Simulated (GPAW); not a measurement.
# Energy-loss spectra of K2S at finite momentum

What would EELS show for K2S at finite q?

Program: GPAW 26.7.0. Level of theory: DFT, LDA, plane-wave PAW (GPAW data sets), scalar-relativistic, RPA, finite momentum transfer. Results are calculated unless marked as measured.

## (1) Set-up

It takes space group Fm-3m (No. 225, cubic). Conventional cell: a = 7.391 Å, b = 7.391 Å, c = 7.391 Å, α = 90.00°, β = 90.00°, γ = 90.00°. K has 4 S at 3.20 Å nearest. Nearest to S lie 8 K at 3.20 Å. Farther neighbours and most contacts between anions are not listed.

## (2) Ground state

First the ground state: is it a metal or has it a gap?

This step: DFT, LDA, plane-wave PAW (GPAW data sets), scalar-relativistic, ground state (GPAW 26.7.0).

File gs.py:

```python
from ase import Atoms
from ase.dft.bandgap import bandgap
from gpaw import GPAW, PW, FermiDirac

atoms = Atoms(['K', 'K', 'S'],
              cell=[[0.000000000000, 3.695500000000, 3.695500000000],
                    [3.695500000000, 0.000000000000, 3.695500000000],
                    [3.695500000000, 3.695500000000, 0.000000000000]],
              scaled_positions=[[0.750000000000, 0.750000000000, 0.750000000000],
                                [0.250000000000, 0.250000000000, 0.250000000000],
                                [0.000000000000, 0.000000000000, 0.000000000000]],
              pbc=[True, True, True])
atoms.calc = GPAW(mode=PW(500), xc='LDA', kpts={'size': (5, 5, 5), 'gamma': True},
                  occupations=FermiDirac(0.05), maxiter=150, txt='gs.txt')
print('energy (eV)', atoms.get_potential_energy())
print('Fermi level (eV)', atoms.calc.get_fermi_level())
print('valence electrons', atoms.calc.get_number_of_electrons())
print('gap (eV)', bandgap(atoms.calc, output=None)[0])
print('direct gap (eV)', bandgap(atoms.calc, direct=True, output=None)[0])
atoms.calc.write('gs.gpw')
```

Started as:

```console
> OMP_NUM_THREADS=1 python gs.py
```

Numbers of over 12 decimals in the logs are rounded to 6 here.

The program printed:

```text
__  _  _
 | _ |_)|_||  |
 |__||  | ||/\| - 26.7.0

Versions:
  Python: 3.12.14
  ASE:    3.29.0
  Numpy:  2.5.5
  Scipy:  1.18.1
  Libxc:  7.0.0

Input parameters:
  mode=PW(ecut=500.0),
  kpts=MonkhorstPack(size=(5, 5, 5), gamma=True),
  maxiter=150,
  occupations=Occupations(name='fermi-dirac', width=0.05, fixmagmom=False),
  xc=XC(name='LDA')

Diagonalizing LCAO Hamiltonian
Converting LCAO to pw mode

[...]
|         12 |         3.240 |     0.000 |
|         13 |         8.407 |     0.000 |

Gap: 2.133 eV
Transition (v -> c):
  (s=0, k=6, n=11, [0.40, 0.40, -0.20]) -> (s=0, k=0, n=12, [0.00, 0.00, 0.00])
Direct/indirect transitions are different
Direct gap: 2.331 eV
Transition at: (s=0, k=0, n=11, [0.00, 0.00, 0.00])

--- standard output ---
energy (eV) -10.773686
Fermi level (eV) 2.267536
valence electrons 24.0
gap (eV) 2.132833
direct gap (eV) 2.331072
[key lines of the parts left out:]
Converged in 9 steps
Free energy:     -10.773686
dipole moment: (-23.634880, -23.634880, -23.634880)  # |e|*Ang
```

Elapsed: 7.6 s, on 1 thread of Arm Neoverse V1, shared host; peak memory 0.15 GiB.

Numbers from this step:

```
energy                 : -10.77 eV
Fermi energy           : 2.268 eV
gap on the k-mesh      : 2.133 eV
direct gap on the mesh : 2.331 eV
electrons              : 24
```

There is a gap, 2.13 eV on this mesh (points off the mesh can give less).

## (3) Bands for the response

At the fixed density, many empty bands are solved on the mesh of the response, since the spectrum sums over them.

This step: DFT, LDA, plane-wave PAW (GPAW data sets), scalar-relativistic, bands at fixed density (GPAW 26.7.0).

File nscf.py:

```python
from ase.dft.bandgap import bandgap
from gpaw import GPAW, FermiDirac

calc = GPAW('gs.gpw').fixed_density(kpts={'size': (16, 16, 16), 'gamma': True}, nbands=66, convergence={'bands': 60},
                                    occupations=FermiDirac(0.001), txt='nscf.txt')
print('gap (eV)', bandgap(calc, output=None)[0])
print('direct gap (eV)', bandgap(calc, direct=True, output=None)[0])
print('top band over the Fermi level (eV)', min(calc.get_eigenvalues(kpt=k)[59] for k in range(len(calc.get_ibz_k_points()))) - calc.get_fermi_level())
calc.write('full.gpw', mode='all')
```

Started as:

```console
> OMP_NUM_THREADS=1 python nscf.py
```

The program printed:

```text
Diagonalizing LCAO Hamiltonian
Converting LCAO to pw mode
convergence criteria:
- Maximum integral of absolute [eigenst]ate change: 4e-08 eV^2 / valence electron
maximum number of iterations: 150

SCF iterations
|iter     |      energy | eigst |  dens |
|iter:   1||             | +3.82 |       |
|iter:   2||             | +2.53 |       |
|iter:   3||             | +1.36 |       |
[...]
|iter:  13||             | -6.99 |       |
|iter:  14||             | -7.32 |       |
|iter:  15||             | -7.58c|       |
SCF steps: 15
  __  _  _
 | _ |_)|_||  |
 |__||  | ||/\| - 26.7.0

Versions:
  Python: 3.12.14
  ASE:    3.29.0
  Numpy:  2.5.5
  Scipy:  1.18.1
  Libxc:  7.0.0

Input parameters:
  mode=PW(ecut=500.0),
  convergence={'bands': 60},
  gpts=array([27, 27, 27]),
  kpts=MonkhorstPack(size=(16, 16, 16), gamma=True),
  maxiter=150,
  nbands=66,
  occupations=Occupations(name='fermi-dirac', width=0.001, fixmagmom=False),
  parallel={},
  xc=XC(name='LDA')

--- standard output ---
gap (eV) 2.123001
direct gap (eV) 2.331072
top band over the Fermi level (eV) 26.216219
```

It took 11 min on 1 thread; peak memory 0.63 GiB.

Numbers from this step:

* gap on the k-mesh: 2.123 eV

## (4) Loss at finite momentum

The inverse dielectric function at finite momentum is what electrons and inelastic X-rays measure.

This step: DFT, LDA, plane-wave PAW (GPAW data sets), scalar-relativistic, RPA, finite momentum transfer (GPAW 26.7.0).

File eels.py:

```python
import numpy as np
from gpaw.response.df import DielectricFunction

df = DielectricFunction('full.gpw', frequencies={'type': 'nonlinear', 'domega0': 0.03, 'omega2': 8},
                        ecut=50,
                        eta=0.15,
                        nbands=60,
                        txt='df.txt')
for i, q_c in enumerate([[0.0000000000, 0.0625000000, 0.0000000000], [0.0000000000, 0.1875000000, 0.0000000000], [0.0000000000, 0.3125000000, 0.0000000000], [0.0000000000, 0.5000000000, 0.0000000000], [0.0000000000, 0.7500000000, 0.0000000000], [0.0000000000, 1.0000000000, 0.0000000000]]):
    df.get_eels_spectrum(xc='RPA', q_c=np.array(q_c), filename=f'eels_{i}.csv')
```

Started as:

```console
> OMP_NUM_THREADS=1 python eels.py
```

The program printed:

```text
Using integrator: PointIntegrator
NonLinearFrequencyDescriptor(from 0.000 to 59.990 eV, 488 points)
Nonperiodic BCs:  [False False False]
Using integrator: PointIntegrator
NonLinearFrequencyDescriptor(from 0.000 to 59.990 eV, 488 points)
Nonperiodic BCs:  [False False False]

Calculating chi0 body with:
    Ground state adapter containing:
    Number of spins: 1
    Number of kpoints: 4096
    Number of irreducible kpoints: 145
    Number of completely occupied states: 12
    Number of partially occupied states: 12

    Linear response parametrization:
    q_c: [0.0, 0.0625, 0.0]
    Number of frequency points: 488
    Planewave cutoff: 50.0
    Number of bands: 60
    Number of planewaves: 68
    Broadening (eta): 0.15

Integrating chi0 body.

Symmetries of q_c:
    Direct symmetries (Uq -> q): 6
    Indirect symmetries (TUq -> q): 0
In total 6 allowed symmetries.

816 groups of equivalent kpoints. 80.078125% reduction.

Integral kind: spectral function
```

It took 15 min on 1 thread; peak memory 0.38 GiB.

This step gave:

* centre of weight of the strongest loss peak in the window: 10.05 eV

The loss function −Im 1/ε(q,E) has structure finer than the step of the table below, so its rows give means over 1 eV, whole bins alone (the curve runs from 0 to 26.1 eV). Peaks (eV: height): q = 0.09 Å⁻¹ 10.0: 1.37, 15.9: 0.569, 21.1: 0.710, 23.3: 0.903; q = 0.28 Å⁻¹ 10.0: 1.16, 15.8: 0.565, 21.1: 0.674, 23.3: 0.895; q = 0.46 Å⁻¹ 10.0: 0.887, 15.8: 0.541, 21.2: 0.626, 23.3: 0.881; q = 0.74 Å⁻¹ 10.0: 0.540, 15.6: 0.483, 21.1: 0.573, 23.3: 0.750; q = 1.10 Å⁻¹ 11.1: 0.264, 15.3: 0.376, 21.1: 0.516, 23.2: 0.566.

The momentum lies along (0.58, -0.58, 0.58); shown as far as the bands summed reach, 26 eV. Table of loss function −Im 1/ε(q,E) by energy loss; means over each step:

```
energy loss (eV)  q = 0.09 Å⁻¹  q = 0.28 Å⁻¹  q = 0.46 Å⁻¹  q = 0.74 Å⁻¹  q = 1.10 Å⁻¹
               1       0.00292       0.00268       0.00232       0.00174       0.00109
               2        0.0133       0.00992       0.00734       0.00483       0.00294
               3        0.0682        0.0596        0.0438        0.0233        0.0123
               4         0.175         0.171         0.159         0.118        0.0587
               5         0.141         0.142         0.141         0.136        0.0966
               6         0.286         0.286         0.273         0.221         0.141
               7         0.399         0.382         0.339         0.256         0.163
               8         0.298         0.294         0.289         0.280         0.223
               9         0.492         0.516         0.518         0.408         0.195
              10          1.16          1.02         0.802         0.502         0.233
              11         0.420         0.394         0.346         0.272         0.199
              12         0.469         0.456         0.425         0.339         0.221
              13         0.425         0.409         0.391         0.341         0.225
              14         0.388         0.383         0.366         0.324         0.236
              15         0.444         0.438         0.434         0.428         0.345
              16         0.530         0.522         0.504         0.455         0.349
              17         0.319         0.314         0.300         0.269         0.237
              18         0.409         0.416         0.413         0.389         0.330
              19         0.473         0.467         0.442         0.418         0.357
              20         0.450         0.439         0.413         0.401         0.389
              21         0.597         0.572         0.536         0.492         0.453
              22         0.459         0.460         0.452         0.426         0.398
              23         0.580         0.578         0.587         0.541         0.453
              24         0.368         0.377         0.386         0.407         0.399
              25         0.370         0.385         0.401         0.412         0.408
```

## (5) Loss with ALDA

ALDA on top of RPA lets exchange and correlation respond too.

This step: DFT, LDA, plane-wave PAW (GPAW data sets), scalar-relativistic, linear-response TDDFT with the ALDA kernel, finite momentum transfer (GPAW 26.7.0).

File eels.py:

```python
import numpy as np
from gpaw.response.df import DielectricFunction

df = DielectricFunction('full.gpw', frequencies={'type': 'nonlinear', 'domega0': 0.03, 'omega2': 8},
                        ecut=50,
                        eta=0.15,
                        nbands=60,
                        txt='df.txt')
for i, q_c in enumerate([[0.0000000000, 0.2500000000, 0.0000000000], [0.0000000000, 0.5000000000, 0.0000000000]]):
    df.get_eels_spectrum(xc='ALDA', q_c=np.array(q_c), filename=f'eels_{i}.csv')
```

Started as:

```console
> OMP_NUM_THREADS=1 python eels.py
```

The program printed:

```text
Using integrator: PointIntegrator
NonLinearFrequencyDescriptor(from 0.000 to 59.990 eV, 488 points)
Nonperiodic BCs:  [False False False]
Using integrator: PointIntegrator
NonLinearFrequencyDescriptor(from 0.000 to 59.990 eV, 488 points)
Nonperiodic BCs:  [False False False]

Calculating chi0 body with:
    Ground state adapter containing:
    Number of spins: 1
    Number of kpoints: 4096
    Number of irreducible kpoints: 145
    Number of completely occupied states: 12
    Number of partially occupied states: 12

    Linear response parametrization:
    q_c: [0.0, 0.25, 0.0]
    Number of frequency points: 488
    Planewave cutoff: 50.0
    Number of bands: 60
    Number of planewaves: 74
    Broadening (eta): 0.15

Integrating chi0 body.

Symmetries of q_c:
    Direct symmetries (Uq -> q): 6
    Indirect symmetries (TUq -> q): 0
In total 6 allowed symmetries.

816 groups of equivalent kpoints. 80.078125% reduction.

Integral kind: spectral function
```

The job ended after 5.1 min (1 thread; peak memory 0.81 GiB).

The loss function −Im 1/ε(q,E) has structure finer than the step of the table below, so its rows give means over 1 eV, whole bins alone (the curve runs from 0 to 26.1 eV). Peaks (eV: height): q = 0.37 Å⁻¹ 4.3: 0.289, 9.8: 0.958, 15.6: 0.471, 21.1: 0.695, 23.2: 1.23; q = 0.74 Å⁻¹ 4.4: 0.300, 9.2: 0.582, 15.3: 0.441, 21.1: 0.652, 23.2: 0.923.

The momentum lies along (0.58, -0.58, 0.58); shown as far as the bands summed reach, 26 eV. The loss function −Im 1/ε(q,E) by energy loss; means over each step:

```
energy loss (eV)  q = 0.37 Å⁻¹  q = 0.74 Å⁻¹
               1       0.00268       0.00209
               2       0.00911       0.00593
               3        0.0574        0.0311
               4         0.194         0.177
               5         0.139         0.145
               6         0.308         0.265
               7         0.354         0.279
               8         0.300         0.302
               9         0.672         0.489
              10         0.807         0.441
              11         0.325         0.261
              12         0.421         0.340
              13         0.401         0.348
              14         0.389         0.345
              15         0.434         0.431
              16         0.421         0.381
              17         0.252         0.232
              18         0.395         0.385
              19         0.417         0.392
              20         0.409         0.397
              21         0.586         0.542
              22         0.512         0.475
              23         0.760         0.650
              24         0.429         0.411
              25         0.633         0.614
```

## (6) Summary of results

```json
{"centre of weight of the strongest loss peak in the window (loss at finite momentum, q = 0.09 per Å)": "10.0 eV"}
```

In words: At q = 0.09 Å⁻¹ the loss function has distinct maxima near 10.1 eV, 15.9 eV, 21.1 eV and 23.3 eV. Heights and fine structure depend on the k-mesh and the broadening typed. The window ends at 26 eV, and stronger loss can lie above it. Excitons are missing, and the LDA gap sets the onset of loss too low as a rule.

[Machine, clock and banner lines and Python warnings are left out of the logs.]

[Logs are printed without paths, hosts, clocks, repeated set-up lines and the standing remarks that a program may print on its own settings, such as how far it seeks lower states.]

[Hosts, paths, dates, database ids (printed as entryN), source tags and the programs' standing remarks are cut or masked in the printed files.]
